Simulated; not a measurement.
# Rb_Al (+1) in a 72-atom cell of AlN (P6_3mc)

How does the lattice of AlN (P6_3mc) respond to Rb_Al at charge +1, and which states lie at the filling edge? The model is a cell of 72 host atoms with 1 Al taken out and 1 Rb put in.

Program: an electronic-structure code. Level of theory: plane-wave PAW DFT, r2SCAN; relaxation and single points of a defect supercell at fixed charge in a uniform background. Results are calculated unless marked as measured.

## 1. Set-up

The cell holds 72 atoms: 35 Al, 36 N and 1 Rb. Its edges and angles: a = 9.320 Å, b = 9.320 Å, c = 9.956 Å, α = 90.0°, β = 90.0°, γ = 120.0°. It derives from AlN (space group P6_3mc). Nearest the centre at fractional (0.444, 0.556, 0.500): Rb34 at 0.00 Å, N11 at 1.89 Å, N43 at 1.89 Å, N35 at 1.89 Å, N40 at 1.90 Å, Al9 at 3.07 Å, Al13 at 3.07 Å, Al41 at 3.07 Å. The cell carries charge +1.

As a file:

```xyz
72
Lattice="9.3196 0.0000 0.0000 -4.6598 8.0710 0.0000 0.0000 0.0000 9.9565" Properties=species:S:1:pos:R:3 pbc="T T T"
Al    1.5533    0.8968    2.4852
Al    0.0000    1.7936    4.9743
N     1.5533    0.8968    4.3848
N     0.0000    1.7936    1.8957
Al    1.5533    0.8968    7.4634
Al    0.0000    1.7936    9.9525
N     1.5533    0.8968    9.3631
N     0.0000    1.7936    6.8739
Al    0.0000    3.5871    2.4852
Al   -1.5533    4.4839    4.9743
N     0.0000    3.5871    4.3848
N    -1.5533    4.4839    1.8957
Al    0.0000    3.5871    7.4634
Al   -1.5533    4.4839    9.9525
N     0.0000    3.5871    9.3631
N    -1.5533    4.4839    6.8739
Al   -1.5533    6.2774    2.4852
Al   -3.1065    7.1742    4.9743
N    -1.5533    6.2774    4.3848
N    -3.1065    7.1742    1.8957
Al   -1.5533    6.2774    7.4634
Al   -3.1065    7.1742    9.9525
N    -1.5533    6.2774    9.3631
N    -3.1065    7.1742    6.8739
Al    4.6598    0.8968    2.4852
Al    3.1065    1.7936    4.9743
N     4.6598    0.8968    4.3848
N     3.1065    1.7936    1.8957
Al    4.6598    0.8968    7.4634
Al    3.1065    1.7936    9.9525
N     4.6598    0.8968    9.3631
N     3.1065    1.7936    6.8739
Al    3.1065    3.5871    2.4852
Rb    1.5533    4.4839    4.9743
N     3.1065    3.5871    4.3848
N     1.5533    4.4839    1.8957
Al    3.1065    3.5871    7.4634
Al    1.5533    4.4839    9.9525
N     3.1065    3.5871    9.3631
N     1.5533    4.4839    6.8739
Al    1.5533    6.2774    2.4852
Al    0.0000    7.1742    4.9743
N     1.5533    6.2774    4.3848
N     0.0000    7.1742    1.8957
Al    1.5533    6.2774    7.4634
Al    0.0000    7.1742    9.9525
N     1.5533    6.2774    9.3631
N     0.0000    7.1742    6.8739
Al    7.7663    0.8968    2.4852
Al    6.2130    1.7936    4.9743
N     7.7663    0.8968    4.3848
N     6.2130    1.7936    1.8957
Al    7.7663    0.8968    7.4634
Al    6.2130    1.7936    9.9525
N     7.7663    0.8968    9.3631
N     6.2130    1.7936    6.8739
Al    6.2130    3.5871    2.4852
Al    4.6598    4.4839    4.9743
N     6.2130    3.5871    4.3848
N     4.6598    4.4839    1.8957
Al    6.2130    3.5871    7.4634
Al    4.6598    4.4839    9.9525
N     6.2130    3.5871    9.3631
N     4.6598    4.4839    6.8739
Al    4.6598    6.2774    2.4852
Al    3.1065    7.1742    4.9743
N     4.6598    6.2774    4.3848
N     3.1065    7.1742    1.8957
Al    4.6598    6.2774    7.4634
Al    3.1065    7.1742    9.9525
N     4.6598    6.2774    9.3631
N     3.1065    7.1742    6.8739
```

Screening for the image-charge correction: ε∞ = (4.49, 4.49, 4.72), ε0 = (8.15, 8.15, 9.65), computed on the host (DFPT, PBEsol, on the r2SCAN cell), and a cell off the functional's own equilibrium shifts the ionic part.

The cell's shortest repeat is 9.3 Å.

Spin is on, and the cell's moment is fixed at 1 μB.

## 2. Geometry, r2SCAN

Random displacements of about 0.05 Å break the site symmetry at the start, so that the relaxation can reach a distorted minimum if there is one. Forces are taken at one point at (¼, ¼, ¼). The cell holds 1 electron fewer than the neutral one, with a uniform background that keeps it neutral on the whole. The electron count is odd, so at least one spin is unpaired; this run locks the moment at 1 μB.

Contents of qp1_M1.relax/input.yaml:

```yaml
crystal:
  lattice:
    - [9.31956554, 9.0e-08, 0.0]
    - [-4.65978284, 8.07098046, 0.0]
    - [0.0, 0.0, 9.95647772]
  atoms:
    - { symbol: Al, position: [0.22222222, 0.11111111, 0.24960167] }
    - { symbol: Al, position: [0.11111111, 0.22222222, 0.49960167] }
    - { symbol: "N", position: [0.22222222, 0.11111111, 0.44039833] }
    - { symbol: "N", position: [0.11111111, 0.22222222, 0.19039833] }
    - { symbol: Al, position: [0.22222222, 0.11111111, 0.74960167] }
    - { symbol: Al, position: [0.11111111, 0.22222222, 0.99960167] }
    - { symbol: "N", position: [0.22222222, 0.11111111, 0.94039833] }
    - { symbol: "N", position: [0.11111111, 0.22222222, 0.69039833] }
    - { symbol: Al, position: [0.22222222, 0.44444444, 0.24960167] }
    - { symbol: Al, position: [0.11111111, 0.55555556, 0.49960167] }
    - { symbol: "N", position: [0.22222222, 0.44444444, 0.44039833] }
    - { symbol: "N", position: [0.11111111, 0.55555556, 0.19039833] }
    - { symbol: Al, position: [0.22222222, 0.44444444, 0.74960167] }
    - { symbol: Al, position: [0.11111111, 0.55555556, 0.99960167] }
    - { symbol: "N", position: [0.22222222, 0.44444444, 0.94039833] }
    - { symbol: "N", position: [0.11111111, 0.55555556, 0.69039833] }
    - { symbol: Al, position: [0.22222222, 0.77777778, 0.24960167] }
    - { symbol: Al, position: [0.11111111, 0.88888889, 0.49960167] }
    - { symbol: "N", position: [0.22222222, 0.77777778, 0.44039833] }
    - { symbol: "N", position: [0.11111111, 0.88888889, 0.19039833] }
    - { symbol: Al, position: [0.22222222, 0.77777778, 0.74960167] }
    - { symbol: Al, position: [0.11111111, 0.88888889, 0.99960167] }
    - { symbol: "N", position: [0.22222222, 0.77777778, 0.94039833] }
    - { symbol: "N", position: [0.11111111, 0.88888889, 0.69039833] }
    - { symbol: Al, position: [0.55555556, 0.11111111, 0.24960167] }
    - { symbol: Al, position: [0.44444444, 0.22222222, 0.49960167] }
    - { symbol: "N", position: [0.55555556, 0.11111111, 0.44039833] }
    - { symbol: "N", position: [0.44444444, 0.22222222, 0.19039833] }
    - { symbol: Al, position: [0.55555556, 0.11111111, 0.74960167] }
    - { symbol: Al, position: [0.44444444, 0.22222222, 0.99960167] }
    - { symbol: "N", position: [0.55555556, 0.11111111, 0.94039833] }
    - { symbol: "N", position: [0.44444444, 0.22222222, 0.69039833] }
    - { symbol: Al, position: [0.55555556, 0.44444444, 0.24960167] }
    - { symbol: Rb, position: [0.44444444, 0.55555556, 0.49960167] }
    - { symbol: "N", position: [0.55555556, 0.44444444, 0.44039833] }
    - { symbol: "N", position: [0.44444444, 0.55555556, 0.19039833] }
    - { symbol: Al, position: [0.55555556, 0.44444444, 0.74960167] }
    - { symbol: Al, position: [0.44444444, 0.55555556, 0.99960167] }
    - { symbol: "N", position: [0.55555556, 0.44444444, 0.94039833] }
    - { symbol: "N", position: [0.44444444, 0.55555556, 0.69039833] }
    - { symbol: Al, position: [0.55555556, 0.77777778, 0.24960167] }
    - { symbol: Al, position: [0.44444444, 0.88888889, 0.49960167] }
    - { symbol: "N", position: [0.55555556, 0.77777778, 0.44039833] }
    - { symbol: "N", position: [0.44444444, 0.88888889, 0.19039833] }
    - { symbol: Al, position: [0.55555556, 0.77777778, 0.74960167] }
    - { symbol: Al, position: [0.44444444, 0.88888889, 0.99960167] }
    - { symbol: "N", position: [0.55555556, 0.77777778, 0.94039833] }
    - { symbol: "N", position: [0.44444444, 0.88888889, 0.69039833] }
    - { symbol: Al, position: [0.88888889, 0.11111111, 0.24960167] }
    - { symbol: Al, position: [0.77777778, 0.22222222, 0.49960167] }
    - { symbol: "N", position: [0.88888889, 0.11111111, 0.44039833] }
    - { symbol: "N", position: [0.77777778, 0.22222222, 0.19039833] }
    - { symbol: Al, position: [0.88888889, 0.11111111, 0.74960167] }
    - { symbol: Al, position: [0.77777778, 0.22222222, 0.99960167] }
    - { symbol: "N", position: [0.88888889, 0.11111111, 0.94039833] }
    - { symbol: "N", position: [0.77777778, 0.22222222, 0.69039833] }
    - { symbol: Al, position: [0.88888889, 0.44444444, 0.24960167] }
    - { symbol: Al, position: [0.77777778, 0.55555556, 0.49960167] }
    - { symbol: "N", position: [0.88888889, 0.44444444, 0.44039833] }
    - { symbol: "N", position: [0.77777778, 0.55555556, 0.19039833] }
    - { symbol: Al, position: [0.88888889, 0.44444444, 0.74960167] }
    - { symbol: Al, position: [0.77777778, 0.55555556, 0.99960167] }
    - { symbol: "N", position: [0.88888889, 0.44444444, 0.94039833] }
    - { symbol: "N", position: [0.77777778, 0.55555556, 0.69039833] }
    - { symbol: Al, position: [0.88888889, 0.77777778, 0.24960167] }
    - { symbol: Al, position: [0.77777778, 0.88888889, 0.49960167] }
    - { symbol: "N", position: [0.88888889, 0.77777778, 0.44039833] }
    - { symbol: "N", position: [0.77777778, 0.88888889, 0.19039833] }
    - { symbol: Al, position: [0.88888889, 0.77777778, 0.74960167] }
    - { symbol: Al, position: [0.77777778, 0.88888889, 0.99960167] }
    - { symbol: "N", position: [0.88888889, 0.77777778, 0.94039833] }
    - { symbol: "N", position: [0.77777778, 0.88888889, 0.69039833] }
  host:
    repeats: [3, 3, 2]
    atoms:
      - { symbol: Al, position: [0.66666667, 0.33333333, 0.49920333] }
      - { symbol: Al, position: [0.33333333, 0.66666667, 0.99920333] }
      - { symbol: "N", position: [0.66666667, 0.33333333, 0.88079667] }
      - { symbol: "N", position: [0.33333333, 0.66666667, 0.38079667] }
total_charge: 1
basis:
  ecutwfc: 500
  xc_grid: 2
hamiltonian:
  xc: r2scan
  pseudopotentials: { kind: paw, paw: { folder: soft_1 } }
kpoints:
  mp_grid: { grid: [1, 1, 1], shift: [0.25, 0.25, 0.25] }
magnetization:
  spin_polarized: true
  initial_magnetization: 1
  spin_locking: { lock_magnetization: hard }
scf:
  occupations: { method: fixed }
  max_iter: 60
output:
  forces: true
  charged_corrections:
    epsilon: [4.49, 4.49, 4.72]
    static_epsilon: [8.15, 8.15, 9.65]
    defect_position: [0.444444, 0.555556, 0.499602]
relax:
  f_tol: 0.02
  max_steps: 80
  random_displacement: { amplitude: 0.05, seed: 5225 }
checkpoint:
  write: "../qp1_M1.relax.run"
  compress: false
  write_wavefunctions: true
  write_every: 100000
```

Run with:

```bash
$ dft run input.yaml --threads 4 --pin off --max-ram 15073MiB --backend cpu --events-out ev --progress --plain --runs-dir out
```

Numbers of over 12 decimals in the logs are rounded to 6 here.

Output:

```text
[... repeated set-up lines and file paths are left out, and long positions are rounded to six places ...]
Warning: This run holds its total moment fixed (magnetization.spin_locking.lock_magnetization: hard) and mixes its density by anderson or broyden (scf.mixing.algorithm, typed or taken by auto). [...]
Engine: dft, aarch64-unknown-linux-gnu
Pseudopotentials: kind: paw
Pseudopotential: Al, paw, valence charge 3, recommended cutoff 500 eV (meta_gga), soft_1/Al.paw
Pseudopotential: N, paw, valence charge 5, recommended cutoff 500 eV (meta_gga), soft_1/N.paw
Pseudopotential: Rb, paw, valence charge 9, recommended cutoff 500 eV (meta_gga), soft_1/Rb.paw
Functional definition: r2SCAN
  parameter k0 = 0.174
  parameter k1 = 0.065
  parameter a1 = 4.9479
  exchange = r2scan_x(k0 = k0, k1 = k1, a1 = a1)
  correlation = r2scan_c
Crystal: 72 atoms, lattice volume = 748.907 Å³
Basis set: ecut = 500 eV, 18913 PW (Γ), exchange–correlation on 144×144×150 points (8 copies of the dense FFT grid, shifted against one another)
Bands: 219, of which v1, the nominal top of the filled ones, is band 147 counted from 1 (146 counted from 0)
Symmetry: 1 space group operations
k-points: 1
Non-local potential: Al, projectors of the file, l = 0: 2, l = 1: 2, l = 2: 1
Non-local potential: N, projectors of the file, l = 0: 2, l = 1: 2, l = 2: 1
Non-local potential: Rb, projectors of the file, l = 0: 3, l = 1: 2, l = 2: 2
PAW form: soft (Blöchl's): semilocal exchange-correlation on the pseudo side does not see the compensation charge
PAW frozen core: Al, regenerated for the run's functional (the file was generated under x = pbe(κ = 0.804, μ = 0.219515), c = pbe(β = 0.066725))
PAW frozen core: N, regenerated for the run's functional (the file was generated under x = pbe(κ = 0.804, μ = 0.219515), c = pbe(β = 0.066725))
PAW frozen core: Rb, regenerated for the run's functional (the file was generated under x = pbe(κ = 0.804, μ = 0.219515), c = pbe(β = 0.066725))
PAW one-centre angular grid: Al, 302 points (default); XC on 160 Gauss nodes
PAW one-centre angular grid: N, 302 points (default); XC on 160 Gauss nodes
PAW one-centre angular grid: Rb, 302 points (default); XC on 160 Gauss nodes
Initial density: superposition of atomic densities (chi_scale 0.1, normalization cell, long waves kept (reshape's long-wave potential 0.20 eV rms))
Starting moments: Σ|m| = 1 μB on 72 of 72 sites
Initial wavefunctions: pseudopotential atomic-orbital guess
Functional: x = r2scan, c = r2scan; τ floored in thin density (d = 2e-4 eV/Å³)
SCF iter   1: F=—  HF=-36190.526498 eV  |F-HF|=—  |Δ(HF+E_count)|=         —  Δρ=6.88e-2 (↑6.88e-2 ↓6.79e-2)  dr2=1.73e2  dr2_τ=4.90e0  dr2_m=2.09e-1  M=1.000 μB ∫|m|=1.007 μB  β_m=1.20  ethr=3.10e-3  ⟨swp⟩=5.0  Hψ=1500  notcnv=0  defer=140
preconditioner: auto → Resta (q_TF=auto, 2.333 Å⁻¹)  ε∞=3.3  [insulator: Δε(μ)=0.266 eV  Ē_g=15.262 eV  n_scr=156 (ndim 8)  ℏωp=23.1 eV  f_vac=0.000  ε∞_Penn≈3.3]
spin=Collinear: Resta preconditioning applied to the charge; magnetization (m = ρ↑ − ρ↓) channel mixes plain (no charge-response kernel on spin).
SCF iter   2: F=—  HF=-36156.004021 eV  |F-HF|=—  |Δ(HF+E_count)|=    3.45e1  Δρ=3.54e-2 (↑3.53e-2 ↓3.54e-2)  dr2=4.75e1  dr2_τ=4.01e-1  dr2_m=4.78e-2  M=1.000 μB ∫|m|=1.437 μB  β_m=1.20  ethr=3.10e-3  ⟨swp⟩=3.0  Hψ=760  notcnv=0  defer=141  κ⁻¹=1.0e0(r=1)
SCF iter   3: F=—  HF=-36150.912630 eV  |F-HF|=—  |Δ(HF+E_count)|=    5.09e0  Δρ=1.84e-2 (↑1.84e-2 ↓1.75e-2)  dr2=6.49e0  dr2_τ=7.09e-2  dr2_m=6.04e-2  M=1.000 μB ∫|m|=2.351 μB  β_m=1.20  ethr=3.10e-3  ⟨swp⟩=3.0  Hψ=702  notcnv=0  defer=138  κ⁻¹=7.1e-2(r=2)
SCF iter   4: F=—  HF=-36151.573203 eV  |F-HF|=—  |Δ(HF+E_count)|=   6.61e-1  Δρ=1.21e-2 (↑1.21e-2 ↓1.20e-2)  dr2=2.29e0  dr2_τ=3.21e-2  dr2_m=1.16e-2  M=1.000 μB ∫|m|=2.682 μB  β_m=1.20  ethr=2.21e-3  ⟨swp⟩=2.0  Hψ=638  notcnv=0  defer=141  κ⁻¹=8.6e-3(r=3)
SCF iter   5: F=—  HF=-36151.731531 eV  |F-HF|=—  |Δ(HF+E_count)|=   1.58e-1  Δρ=4.02e-3 (↑4.02e-3 ↓3.77e-3)  dr2=2.91e-1  dr2_τ=6.89e-3  dr2_m=8.13e-3  M=1.000 μB ∫|m|=2.708 μB  β_m=1.20  ethr=7.83e-4  ⟨swp⟩=2.5  Hψ=682  notcnv=0  defer=140  κ⁻¹=2.3e-3(r=4)
SCF iter   6: F=—  HF=-36151.788009 eV  |F-HF|=—  |Δ(HF+E_count)|=   5.65e-2  Δρ=2.01e-3 (↑2.01e-3 ↓1.94e-3)  dr2=7.77e-2  dr2_τ=1.66e-3  dr2_m=5.17e-3  M=1.000 μB ∫|m|=2.613 μB  β_m=1.20  ethr=9.93e-5  ⟨swp⟩=3.0  Hψ=677  notcnv=0  defer=141  κ⁻¹=8.8e-4(r=5)
SCF iter   7: F=—  HF=-36151.804840 eV  |F-HF|=—  |Δ(HF+E_count)|=   1.68e-2  Δρ=9.77e-4 (↑9.77e-4 ↓9.29e-4)  dr2=1.95e-2  dr2_τ=3.24e-4  dr2_m=1.04e-3  M=1.000 μB ∫|m|=2.595 μB  β_m=1.20  ethr=2.65e-5  ⟨swp⟩=3.0  Hψ=609  notcnv=0  defer=141  κ⁻¹=1.8e-4(r=6)
SCF iter   8: F=—  HF=-36151.808293 eV  |F-HF|=—  |Δ(HF+E_count)|=   3.45e-3  Δρ=5.74e-4 (↑5.74e-4 ↓4.57e-4)  dr2=5.47e-3  dr2_τ=7.25e-5  dr2_m=2.22e-4  M=1.000 μB ∫|m|=2.561 μB  β_m=1.20  ethr=6.64e-6  ⟨swp⟩=3.0  Hψ=610  notcnv=0  defer=141  κ⁻¹=2.3e-5(r=7)
SCF iter   9: F=—  HF=-36151.807698 eV  |F-HF|=—  |Δ(HF+E_count)|=   5.95e-4  Δρ=3.23e-4 (↑2.85e-4 ↓3.23e-4)  dr2=1.74e-3  dr2_τ=1.92e-5  dr2_m=2.07e-5  M=1.000 μB ∫|m|=2.539 μB  β_m=1.20  ethr=1.87e-6  ⟨swp⟩=2.5  Hψ=736  notcnv=0  defer=141  κ⁻¹=7.5e-6(r=8)
[...]
relax step  10: F+E_penalty+E_count = -36161.10857643 eV  Δ(F+E_penalty+E_count) = -2.394e-4 eV  max|allowed force component| = 6.963e-3 eV/Å  Δτ_max = 0.0044 Å  (8 SCF iters, accepted)
NSCF: frozen V_eff on 1 k-points
the band table was solved once a step of the walk had ended and its energy, with any forces and stress, was formed, with the checks that follow a solve (2415 applications of the Hamiltonian). They found nothing against the state; [...]
iter 1 solved again at ethr=1.31e-11 eV; its pass at ethr=3.10e-3 eV (dr2=3.83e-8 eV) is discarded
SCF iter   1: F=—  HF=-36161.108576 eV  |F-HF|=—  |Δ(HF+E_count)|=         —  Δρ=1.52e-6 (↑1.39e-6 ↓1.52e-6)  dr2=3.83e-8  dr2_τ=5.44e-10  dr2_m=1.01e-9  M=1.000 μB ∫|m|=3.196 μB  β_m=1.20  ethr=1.31e-11  ⟨swp⟩=1.0  Hψ=1216  notcnv=0
SCF iter   2: F=-36161.108576 eV  HF=-36161.108576 eV  |F-HF|=4.74e-9  |Δ(HF+E_count)|=   6.09e-9  Δρ=1.08e-6 (↑9.91e-7 ↓1.08e-6)  dr2=2.05e-8  dr2_τ=2.19e-10  dr2_m=1.49e-10  M=1.000 μB ∫|m|=3.196 μB  ethr=1.31e-11  ⟨swp⟩=3.0  Hψ=849  notcnv=0
SCF 11 converged in 2 iterations: F = -36161.108576 eV  dr2 = 2.05e-8
NSCF: frozen V_eff on 1 k-points
the band table was solved once a step of the walk had ended and its energy, with any forces and stress, was formed, with the checks that follow a solve (1562 applications of the Hamiltonian). They found nothing against the state; [...]
SCF converged after 2 iterations
Stability not checked: this state was not tested for a lower state beside it, because the mixer in use, unlike msr1, does not test its closes by its own steps (another_mixer; see scf.mixing.algorithm and scf.lower_state_search)
Magnetization: 1.0000 μB (147.0000 up, 146.0000 down)
Absolute magnetization: 3.2010 μB (∫|ρ↑−ρ↓|, with the PAW one-centre terms)
Spin contamination: 0.9895 ħ² per cell (⟨S²⟩ above its minimum at these occupations)
Per-site moments (μB) at R_I (Å): [(-9.288202552451757e-5, 0.773313), (-0.000769528, 0.764044), (0.0034737, 0.770819), [... 69 left out ...]
Free energy (F): -36161.108576 eV
Harris-Foulkes:  -36161.108576 eV  (|F-HF|=4.74e-9)
Internal energy: -36161.108576 eV  (E = F + TS)
E sigma→0 (E₀):  -36161.108576 eV
Fermi energy:    7.946162 (↑ 7.730438, ↓ 7.946162) eV
--- Per-component energies (eV) ---
  E_band       = 400.360929
  E_kinetic    = 5842.490127
  E_local      = -7918.242996  (includes V_loc(G=0)·N_el)
  E_nonlocal   = 1756.166419
  E_hartree    = 2881.090720
  E_xc         = -3545.657335
  E_vxc        = -4347.302333  (∫ρ·V_xc dr)
  E_paw        = -23945.665808  (= ΣΔE_a)
  E_vpaw       = -926.399568  (= ΣTr[D̂ρ^β])
  E_aug_tail   = 0.000291  (compensation charges beyond the density's cutoff)
  E_vtau       = 231.467752  (kinetic-family band-sum trace: ∫τ·v_τ [+ j·A + Jᵃ·Aᵃ] dr)
  E_ewald      = -11227.974950
  E_core_change = -3.315044  (= ΣΔE_core)
  E_smearing   = -0.000000  (= −TS)
  E_closure    = -0.000000  (closes the sum)
  E_deformation_potential = 17.553696  (in the stress; not in F)
  Σ components = -36161.108576   (vs F -36161.108576, Δ=0.00e0)
--- Forces (eV/Å), atoms counted from 1 ---
  atom   1  Al    -0.00017457    -0.00058086     0.00017875
  atom   2  Al     0.00113317     0.00366550    -0.00119739
  [... 6 atoms left out ...]
  atom   9  Al    -0.00125005    -0.00077652     0.00196305
  [... 1 atom left out ...]
  atom  11  N     -0.00101388    -0.00230966     0.00018390
  [... 1 atom left out ...]
  atom  13  Al     0.00009746     0.00183431    -0.00076724
  [... 20 atoms left out ...]
  atom  34  Rb    -0.00137855    -0.00120196     0.00239524
  atom  35  N     -0.00401161     0.00256999     0.00087084
  [... 1 atom left out ...]
  atom  37  Al    -0.00335691     0.00152870    -0.00012668
  [... 2 atoms left out ...]
  atom  40  N      0.00058164     0.00076302    -0.00728828
  atom  41  Al    -0.00035788     0.00089979    -0.00280573
  [... 1 atom left out ...]
  atom  43  N      0.00185894     0.00380753     0.00063036
  [... 1 atom left out ...]
  atom  45  Al    -0.00149955    -0.00111241    -0.00074318
  [... 27 atoms left out ...]
  max |Σ_I F_I| component: 2.29e-2 eV/Å
--- Charged-cell corrections in eV (Makov–Payne, q = +1.000 e, ε = [8.150, 8.150, 9.650]) ---
  F (periodic)     = -36161.108576  (uncorrected; the corrections below are reported, never added to it)
  E_corr1          = +0.262777  (monopole, q²α_M/2ε̄L, of the cell on which ε is isotropic)
  F Makov-Payne    = -36160.845799  (F + E_corr1; no measured alignment; for a localised charge, not one spread in a band: unchecked)
  no potential alignment in this run, which stands beside a crystal: run the host's input off dft write-host-input, and read the two finished runs by dft place-levels (neither reads a slab, a wire or a sheet, whose cell leaves a vacuum)
--- Band table (eV) ---
  k-point 0 ↑: bands = ["-18.8075", "-8.7167", "-8.4667", "-8.3082", [... 211 left out ...] "18.1110", "18.2171", "18.3425", "18.4734"]
  k-point 0 ↓: bands = ["-18.7470", "-8.7630", "-8.4987", "-8.2791", [... 211 left out ...] "18.1268", "18.2272", "18.3314", "18.5049"]
--- Relaxed structure (10 steps of the walk, 10 accepted, 0 SCFs on fresh bases) ---
  F+E_penalty+E_count = -36161.10857643 eV   max|allowed force component| = 6.963e-3 eV/Å
  atoms:
    - { symbol: Al, position: [0.222450, 0.110213, 0.248846] }
    - { symbol: Al, position: [0.104848, 0.212158, 0.500593] }
    [... 6 atoms left out ...]
    - { symbol: Al, position: [0.214469, 0.440116, 0.236937] }
    [... 1 atom left out ...]
    - { symbol: N, position: [0.165231, 0.415614, 0.422039] }
    [... 1 atom left out ...]
    - { symbol: Al, position: [0.211512, 0.437610, 0.763444] }
    [... 20 atoms left out ...]
    - { symbol: Rb, position: [0.435853, 0.563675, 0.510745] }
    - { symbol: N, position: [0.575659, 0.423737, 0.427615] }
    [... 1 atom left out ...]
    - { symbol: Al, position: [0.561742, 0.437601, 0.760330] }
    [... 2 atoms left out ...]
    - { symbol: N, position: [0.445232, 0.554027, 0.747550] }
    - { symbol: Al, position: [0.559256, 0.784909, 0.236894] }
    [... 1 atom left out ...]
    - { symbol: N, position: [0.583789, 0.834123, 0.422001] }
    [... 1 atom left out ...]
    - { symbol: Al, position: [0.561719, 0.787799, 0.763497] }
    [... 27 atoms left out ...]
```

Wall time 5.8 min (4 threads of Arm Neoverse V1, shared host); peak memory 2.7 GiB.

[end of part 1 of 2]

[Logs are printed without paths, hosts, clocks, repeated set-up lines and the standing remarks that a program may print on its own settings, such as how far it seeks lower states.]

[Hosts, paths, dates, database ids (printed as entryN), source tags and the programs' standing remarks are cut or masked in the printed files.]

[A defect's name tells the site on which it was built; relaxed atoms can leave that site.]

[For some hosts the program warned that the k-mesh of the response run may be too coarse for force constants and the static dielectric constant; such warnings are not shown here.]
